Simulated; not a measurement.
# The substitutional impurity Pt_Zn in ZnO (P6_3mc) at charge +1, part 2 of 2

One charge state (+1) of a substitutional impurity in ZnO (P6_3mc), run in a cell of 72 host atoms with 1 Zn taken out and 1 Pt put in.

Plane-wave PAW DFT, r2SCAN; relaxation and single points of a defect supercell at fixed charge in a uniform background.

So far: The starting structure; Geometry, r2SCAN.

### Step 3. Levels and charges at this geometry

Level of this step: plane-wave PAW DFT, r2SCAN; single point of a charged defect supercell on the structure relaxed with r2SCAN; PAW set soft_1.

Defect states can disperse in a cell of this size, so the energy is taken again at a 2×2×2 shifted mesh, on the relaxed structure. This run also reports how far each state near the gap is spread, and the spin density at the nuclei.

The sampling is now a 2×2×2 shifted mesh.

qp1_M1.point/input.yaml reads:

```yaml
crystal:
  checkpoint: "../qp1_M1.relax.run"
  host: checkpoint
total_charge: 1
basis:
  ecutwfc: 500
  xc_grid: 2
hamiltonian:
  xc: r2scan
  pseudopotentials: { kind: paw, paw: { folder: soft_1 } }
kpoints:
  mp_grid: { grid: [2, 2, 2], shift: [0.5, 0.5, 0.5] }
magnetization:
  spin_polarized: true
  initial_magnetization: 1
  spin_locking: { lock_magnetization: hard }
scf:
  occupations: { method: fermi_dirac, width: 0.01 }
  max_iter: 80
output:
  forces: true
  eigenvalues: true
  charged_corrections:
    epsilon: [5.3, 5.3, 5.34]
    static_epsilon: [10.07, 10.07, 10.93]
    defect_position: [0.444444, 0.555556, 0.500209]
  eigenstates: { localisation: true }
  populations: true
  efg: {}
  band_densities: [{ bands: [v1, v1] }, { bands: [c1, c1] }]
  write_density: true
  write_potential: true
  volumetric_format: npy
checkpoint:
  read: "../qp1_M1.relax.run"
  write: "../qp1_M1.point.run"
  compress: false
  write_wavefunctions: false
  write_every: 100000
```

Launch:

```
dft run input.yaml --threads 4 --pin off --max-ram 15073MiB --backend cpu --events-out ev --progress --plain --runs-dir out
```

Numbers of over 12 decimals in the logs are rounded to 6 here.

The program printed:

```text
[...]
crystal.checkpoint: the structure is that of <dir>, a `relax` run, at its step 14: its result, under r2scan at a charge of 1 e; 72 atoms read, 0 with a starting moment; crystal.structure_sha256 for this input is
Pt: output.efg is read without spin–orbit coupling, which moves field gradients at and beside such atoms by some per cent and up to a factor of two; PAW files take it under magnetization.noncollinear and magnetization.spin_orbit
[...]
Crystal: 72 atoms, lattice volume = 850.248 Å³
Basis set: ecut = 500 eV, 21561 PW (Γ), exchange–correlation on 144×144×160 points (8 copies of the dense FFT grid, shifted against one another)
Bands: 399, of which v1, the nominal top of the filled ones, is band 327 counted from 1 (326 counted from 0)
Symmetry: 1 space group operations
[...]
k-points: 4 of 8 (time reversal used)
[...]
Stability of the state it starts from, as read at its close in the collinear treatment: not read, because the mixer in use, unlike msr1, does not test its closes by its own steps (another_mixer); its run was given moments
Starting moments: Σ|m| = 1 μB on 72 of 72 sites; this step starts from the density that it was given
[...]
SCF iter  10: F=-149432.636083 eV  HF=-149432.636083 eV  |F-HF|=2.10e-9  |Δ(HF+E_count)|=   5.23e-8  Δρ=1.34e-6 (↑1.18e-6 ↓1.34e-6)  dr2=3.46e-8  dr2_τ=4.11e-10  dr2_m=1.18e-9  M=1.000 μB ∫|m|=2.011 μB  ethr=1.53e-11  ⟨swp⟩=8.0  Hψ=19186  notcnv=0
SCF 1 converged in 10 iterations: F = -149432.636083 eV  dr2 = 3.46e-8
[...]
this state was not tested for a lower state beside it, because the mixer in use, unlike msr1, does not test its closes by its own steps (another_mixer; see scf.mixing.algorithm and scf.lower_state_search)
SCF converged after 10 iterations
Magnetization: 1.0000 μB (327.0000 up, 326.0000 down)
Absolute magnetization: 2.0860 μB (∫|ρ↑−ρ↓|, with the PAW one-centre terms)
[...]
Per-site moments (μB) at R_I (Å): [(0.00037232, 0.808987), (0.000404132, 0.811760), (0.00708427, 0.805393), [... 69 left out ...]
Free energy (F): -149432.636083 eV
[...]
Internal energy: -149432.636083 eV  (E = F + TS)
E sigma→0 (E₀):  -149432.636083 eV
Fermi energy:    7.743038 (↑ 7.674553, ↓ 7.743872) eV
[...]
--- Forces (eV/Å), atoms counted from 1 ---
  atom   1  Zn    -0.00696959     0.00141166     0.01078857
  atom   2  Zn     0.01013932    -0.00639673     0.00370959
  [... 6 atoms left out ...]
  atom   9  Zn     0.00079450     0.00443218    -0.00738088
  [... 1 atom left out ...]
  atom  11  O      0.04768608     0.01185289     0.03441948
  [... 2 atoms left out ...]
  atom  14  Zn    -0.00159138     0.00154206     0.00781851
  [... 20 atoms left out ...]
  atom  35  O      0.02387635    -0.01385547    -0.02652670
  [... 1 atom left out ...]
  atom  37  Zn    -0.01266098     0.00240244     0.00069039
  atom  38  Pt    -0.05516537    -0.02800716    -0.03536005
  [... 1 atom left out ...]
  atom  40  O     -0.01448504     0.01285408     0.01505067
  atom  41  Zn    -0.00723181     0.00188844    -0.00525531
  [... 1 atom left out ...]
  atom  43  O      0.00866581     0.00889242    -0.00193292
  [... 2 atoms left out ...]
  atom  46  Zn    -0.00284288     0.00305381     0.00828493
  [... 26 atoms left out ...]
  max |Σ_I F_I| component: 4.96e-3 eV/Å
--- PAW observables at the nuclei: V_zz in 10²¹ V/m², potentials from the cell's mean, atoms counted from 1 ---
  [... 16 lines on atoms farther from the defect left out ...]
  atom   9  Zn V_zz =    +3.376033   η = 0.1173   by run symmetry: allowed
            electrostatic potential = -3945.894469 V   contact ρ = 169865.234237 e/Å³   contact ρ_s (e/Å³): all electrons +0.073939, valence +0.072121
  [... 2 lines on atoms farther from the defect left out ...]
  atom  11  O  V_zz =    +9.250749   η = 0.2257   by run symmetry: allowed
[...]
atom  14  Zn V_zz =    +2.396997   η = 0.7137   by run symmetry: allowed
[...]
atom  35  O  V_zz =    -5.354656   η = 0.4741   by run symmetry: allowed
[...]
atom  37  Zn V_zz =    +3.820636   η = 0.1954   by run symmetry: allowed
[...]
atom  38  Pt V_zz =   -15.073711   η = 0.9785   by run symmetry: allowed
[...]
atom  40  O  V_zz =    +8.101152   η = 0.1900   by run symmetry: allowed
[...]
atom  41  Zn V_zz =    +1.454877   η = 0.1240   by run symmetry: allowed
[...]
atom  43  O  V_zz =    +6.730107   η = 0.0045   by run symmetry: allowed
[...]
atom  46  Zn V_zz =    -0.786755   η = 0.1616   by run symmetry: allowed
[...]
F Makov-Payne    = n/a  (the rows are of the electrons' constant alone; dft place-levels tells what screens the charge)
[...]
--- Band table (eV; the first three rows and the last of 8) ---
[...]
[... further k-points left out ...]
--- Löwdin populations: 72 sites ---
  site symbol       q [e]    m [muB]
     0     Zn     10.5126     0.0001
     1     Zn     10.5145     0.0002
  [... 6 atoms left out ...]
     8     Zn     10.5101     0.0016
  [... 1 atom left out ...]
    10      O      7.0874    -0.0897
  [... 2 atoms left out ...]
    13     Zn     10.5051    -0.0047
  [... 20 atoms left out ...]
    34      O      7.0720     0.0833
  [... 1 atom left out ...]
    36     Zn     10.5192    -0.0009
    37     Pt     16.9333     0.5405
  [... 1 atom left out ...]
    39      O      7.0854     0.1097
    40     Zn     10.5097     0.0014
  [... 1 atom left out ...]
    42      O      7.1385     0.2895
  [... 2 atoms left out ...]
    45     Zn     10.5093     0.0024
  [... 26 atoms left out ...]
  spilling = 0.008964 (of n_electrons = 653.000000)
--- Band densities, each state counted as filled ---
  window                                       electrons  max residual (eV)  cut levels
  bands: [v1, v1]                    1.000000 + 1.000000             2.4e-4           0
  bands: [c1, c1]                    1.000000 + 1.000000             3.1e-4           0
```

Wall time 9.3 min (4 threads of Arm Neoverse V1, shared host); peak memory 8.3 GiB.

Under r2SCAN at a 2×2×2 shifted mesh the largest force component on this structure is 0.06 eV/Å.

From eigenstates.tsv, first k-point; energies on the run's zero. The participation number counts the atoms that a state is spread over, of 72; bands count from 0.

```csv
spin,band,energy (eV),occupation,participation,largest share on,share
down,320,6.738,1.00,55.0,Pt38,0.05
down,321,6.750,1.00,52.0,O44,0.04
down,322,6.798,1.00,35.1,Pt38,0.11
down,323,6.888,1.00,55.3,Pt38,0.04
down,324,6.950,1.00,52.4,O71,0.04
down,325,7.317,1.00,5.5,Pt38,0.38
down,326,8.152,0.00,3.4,Pt38,0.51
down,327,8.389,0.00,3.7,Pt38,0.48
down,328,9.788,0.00,69.3,Pt38,0.03
down,329,10.594,0.00,56.8,Pt38,0.04
down,330,10.725,0.00,60.3,O56,0.02
up,321,6.742,1.00,51.8,O39,0.04
up,322,6.761,1.00,50.2,O23,0.04
up,323,6.856,1.00,51.4,Pt38,0.06
up,324,6.938,1.00,51.6,O71,0.04
up,325,7.050,1.00,7.3,Pt38,0.31
up,326,7.152,1.00,8.3,Pt38,0.29
up,327,8.189,0.00,3.7,Pt38,0.48
up,328,9.762,0.00,69.3,Pt38,0.03
up,329,10.563,0.00,54.8,Pt38,0.04
up,330,10.709,0.00,60.5,O56,0.02
up,331,10.915,0.00,68.3,Pt38,0.03
```

Under r2SCAN at the first k-point of a 2×2×2 shifted mesh, the highest filled state is spin down, spread over 6 of 72 atoms, and the lowest empty one, 0.84 eV above it, is spin down, spread over 3 of 72 atoms.

Valence electrons by atom (Löwdin), nearest atoms first, with the excess over far atoms of the same element, which can also hold differences between inequivalent host sites (the log counts sites from 0):

```csv
atom,distance from the centre (Å),electrons,excess
Pt38,0.44,16.933,-
O43,1.90,7.139,-0.171
O11,1.92,7.087,-0.222
O40,2.06,7.085,-0.224
O35,2.29,7.072,-0.237
Zn46,3.17,10.509,-0.005
Zn9,3.17,10.510,-0.005
Zn41,3.18,10.510,-0.005
```

The largest moments in the atoms' spheres: Pt38 0.39, O43 0.24, O35 0.08, O40 0.08, O11 -0.07, O59 -0.01 μB.

Contact couplings A = (2/3) μ0 ge μB gN μN ρs / (2S h), for each element's most abundant magnetic isotope:

```csv
atom,isotope,distance from the centre (Å),contact spin density (e/Å³),A (MHz)
O43,17O,1.90,1.15,-103.1
O11,17O,1.92,-0.431,38.7
O40,17O,2.06,0.366,-32.8
Pt38,195Pt,0.44,-0.117,-16.9
O35,17O,2.29,0.129,-11.6
Zn30,67Zn,3.34,-0.243,-10.1
O32,17O,3.74,0.0850,-7.6
O59,17O,4.93,-0.0803,7.2
O64,17O,3.72,-0.0653,5.9
Zn41,67Zn,3.18,-0.139,-5.8
```

Spin density in the ac plane at fractional y = 0.556, through the centre, with atoms of Zn and O and Pt within 0.45 Å of it.

Values in e/Å³, 13 rows by 16 columns, each cell a mean:
```
 0.00  0.00  0.00  0.00  0.00  0.00  0.00  0.00  0.00  0.00  0.00  0.00  0.00  0.00  0.00  0.00
 0.00  0.00  0.00  0.00  0.00  0.00  0.00  0.00  0.00  0.00  0.00  0.00  0.00  0.00  0.00  0.00
 0.00  0.00  0.00  0.00  0.00  0.00  0.02  0.00  0.00  0.00  0.00  0.00  0.00  0.00  0.00  0.00
 0.00  0.00  0.00  0.00  0.00  0.00  0.08  0.02  0.00  0.00  0.00  0.00 -0.01  0.00  0.00  0.00
 0.00  0.00  0.00  0.00  0.00 -0.01  0.03  0.09 -0.01 -0.01  0.00  0.00 -0.01  0.00  0.00  0.00
 0.00  0.00  0.00  0.00  0.00  0.01  0.01  0.09 -0.11 -0.08 -0.01  0.00  0.00  0.00  0.00  0.00
 0.00 -0.01 -0.01  0.00  0.00  0.01  0.12  0.24  0.07  0.00 -0.01  0.00 -0.01 -0.01  0.00  0.00
 0.00  0.00  0.00  0.00  0.00  0.00  0.00  0.09  0.04  0.00  0.00  0.00  0.00  0.00  0.00  0.00
 0.00  0.00  0.00  0.00  0.00  0.00  0.00  0.01  0.00  0.00  0.00  0.00  0.00  0.00  0.00  0.00
 0.00  0.00  0.00  0.00  0.00  0.00  0.00  0.00  0.00  0.00  0.00  0.00  0.00  0.00  0.00  0.00
 0.00  0.00  0.00  0.00  0.00  0.00  0.00  0.00  0.00  0.00  0.00  0.00  0.01  0.00  0.00  0.00
 0.00  0.00  0.00  0.00  0.00  0.00  0.00  0.00  0.00  0.00  0.00  0.00  0.00  0.00  0.00  0.00
 0.00  0.00  0.00  0.00  0.00  0.00  0.00  0.00  0.00  0.00  0.00  0.00  0.00  0.00  0.00  0.00
```
Columns run along a (9.7 Å), rows up along c (10.4 Å). Atoms in or near the plane, at fractional coordinates: Zn at (0.11, 0.00), O at (0.11, 0.19), Zn at (0.11, 0.50), O at (0.10, 0.69), Zn at (0.44, 0.00), O at (0.45, 0.19), Pt at (0.46, 0.51), O at (0.43, 0.70), Zn at (0.78, 0.00), O at (0.79, 0.18), Zn at (0.79, 0.50), O at (0.77, 0.69).

Valence density in the ac plane at fractional y = 0.556, through the centre, with atoms of Zn and O and Pt within 0.45 Å of it. It is the smooth field of the valence electrons, not physical close to the nuclei.

Ten steps, logarithmic in the rise over the least value, from '_' (0 e/Å³) to '@' (28 e/Å³), each cell a mean:
```
..--##%%++::........--%%%%++::........--##@@**::......
....::::..............----::............----::........
________________________________..________________..__
______________________________________________________
________________________________..____________________
..::----::..........::----::..........::::--::........
::==****==::......::++****--........::==++**==::......
::==****++::______::++****==..______::==****++::..____
..--====--..______..--====::..______..--==++--..______
__..::::..__________..::----::..______..::::..________
__::++**==..________::==****++::______..==++==::______
..==%%@@##::..____..::**####**--..__..--##@@%%--..____
..--##%%++::........::++****++::......::**%%##--......
....::::::............::----::..........::--::........
__________________________________..______________..__
______________________________________________________
______________________________________________________
....----::............::--::..__........::::::........
..--++**++::........--++**++::........--++**++::......
..--****++::..____..--**##++--..__....--**##++--..____
__::====--..________::====--..______..::==++==::______
__..::::..__________..::::..__________..::::::..______
__::++**--..________::++++--..________::==++--..______
..==@@@@**::..____..==@@@@**::..____..==%%@@**::..____
```
Columns run along a (9.7 Å), rows up along c (10.4 Å). Atoms in or near the plane, at fractional coordinates: Zn at (0.11, 0.00), O at (0.11, 0.19), Zn at (0.11, 0.50), O at (0.10, 0.69), Zn at (0.44, 0.00), O at (0.45, 0.19), Pt at (0.46, 0.51), O at (0.43, 0.70), Zn at (0.78, 0.00), O at (0.79, 0.18), Zn at (0.79, 0.50), O at (0.77, 0.69).

Electrostatic potential energy in the ac plane at fractional y = 0.556, through the centre, with atoms of Zn and O and Pt within 0.45 Å of it. With pseudopotentials it is smooth inside the atoms' cores, unlike the true potential.

Values in eV, 13 rows by 16 columns, each cell a mean:
```
  0 -30 -25   5  11   6 -25 -34  -4  10  10 -12 -38 -20   8  10
 11   9   9  11  11  11   9   8  10  11  11  10   7   9  11  11
 10  11  11   8   6   9  10  10   9   5   6  10  11  10   7   6
  4 -24 -14   8   6   6 -23 -21   6   3   5  -4 -24  -3   6   4
  7 -15  -7  11  11   9 -11 -11   7   9  10   0 -19   0  10  11
  4 -20 -17   6  11  10  -8 -34 -23   4  10   2 -19 -12   8  11
 -6 -47 -43  -1  10   8 -19 -50 -41   0   9 -12 -49 -40   2  10
  8  -3  -2   9  11  11   6  -4   0   9  10   6  -7  -2   9  11
 11  11  11  10   9  10  11  11  11  10  11  11  11  11  10  10
  8  -1  -1   7   0   6   4  -2   8   5   5   9   0   5   6   2
  7 -27 -26   7   8   9 -16 -32  -2   7   7  -1 -32 -16   9   8
  9  -1   1  10  11  11   3  -3   9  11  11   8  -4   4  11  11
 -6 -44 -38   1  11   4 -33 -43  -9  10   9 -16 -44 -25   8  10
```
Columns run along a (9.7 Å; values clipped at the 3rd and 97th percentile), rows up along c (10.4 Å). Atoms in or near the plane, at fractional coordinates: Zn at (0.11, 0.00), O at (0.11, 0.19), Zn at (0.11, 0.50), O at (0.10, 0.69), Zn at (0.44, 0.00), O at (0.45, 0.19), Pt at (0.46, 0.51), O at (0.43, 0.70), Zn at (0.78, 0.00), O at (0.79, 0.18), Zn at (0.79, 0.50), O at (0.77, 0.69).

From the caveats of place-levels on the r2SCAN run of this state at a 2×2×2 shifted mesh, each cut to its opening words:

- charge +1 (1 μB): it parts from the run at its places by a charge that spreads by about 1.5 Å along one vector (1.5 Å or more is wide), by its potential at epsilon [5.3, 5.3, [...]
- charge +1 (1 μB): flagged: stability check not made

### Step 4. Outcome

| Quantity | Value |
| --- | --- |
| charge | +1 |
| total moment | 1.00 μB, locked in the input |
| energy gained in the first finished relaxation of this state as set up | 1.89 eV, from the randomly displaced start |
| largest displacement from the ideal sites | 0.44 Å |
| neighbours of Pt38 | O 1.97, O 2.03, O 2.09, O 2.25, Zn 2.88, Zn 2.92 Å |
| correction by place-levels, image charge and alignment (r2SCAN) | 0.43 eV |
| move of Pt38 off its site | 0.44 Å |
| highest filled state at the first k-point | spin down, spread over 6 of 72 atoms |
| lowest empty state at the first k-point | 0.84 eV above it, spin down, spread over 3 of 72 atoms |
| largest moment in an atom's sphere | 0.39 μB on Pt38 |
| largest contact hyperfine coupling | -103 MHz (17O, O43) |

**Reading.** At charge +1 the cell relaxes by 1.89 eV from its start (a figure that depends in part on that start) in its first finished relaxation; after the last one (r2SCAN) atoms stand up to 0.44 Å from the ideal sites; at the first k-point the highest filled state is spread over 6 of 72 atoms and the lowest empty one lies 0.84 eV above it. place-levels (r2SCAN) holds charge +1 at 1 μB, and puts (+1/0) at 0.44 eV above the valence top, with a gap of 1.23 eV. The energy fell by 1.888 eV from the randomly displaced start; against the sites as typed, Pt38 ends farthest off, by 0.44 Å, once the mean shift is taken out. Against a neutral run at the same places, place-levels reads the difference in charge as wide (1.51 Å where it is widest against the cell, wide from 1.46 Å); the carrier so read can be that of either run. Keep in mind: r2SCAN makes the gap too small and tends to spread out bound carriers; spin–orbit coupling, which can matter with heavy atoms, is left out.

[Logs are printed without paths, hosts, clocks, repeated set-up lines and the standing remarks that a program may print on its own settings, such as how far it seeks lower states.]

[Hosts, paths, dates, database ids (printed as entryN), source tags and the programs' standing remarks are cut or masked in the printed files.]

[A defect's name tells the site on which it was built; relaxed atoms can leave that site.]

[For some hosts the program warned that the k-mesh of the response run may be too coarse for force constants and the static dielectric constant; such warnings are not shown here.]
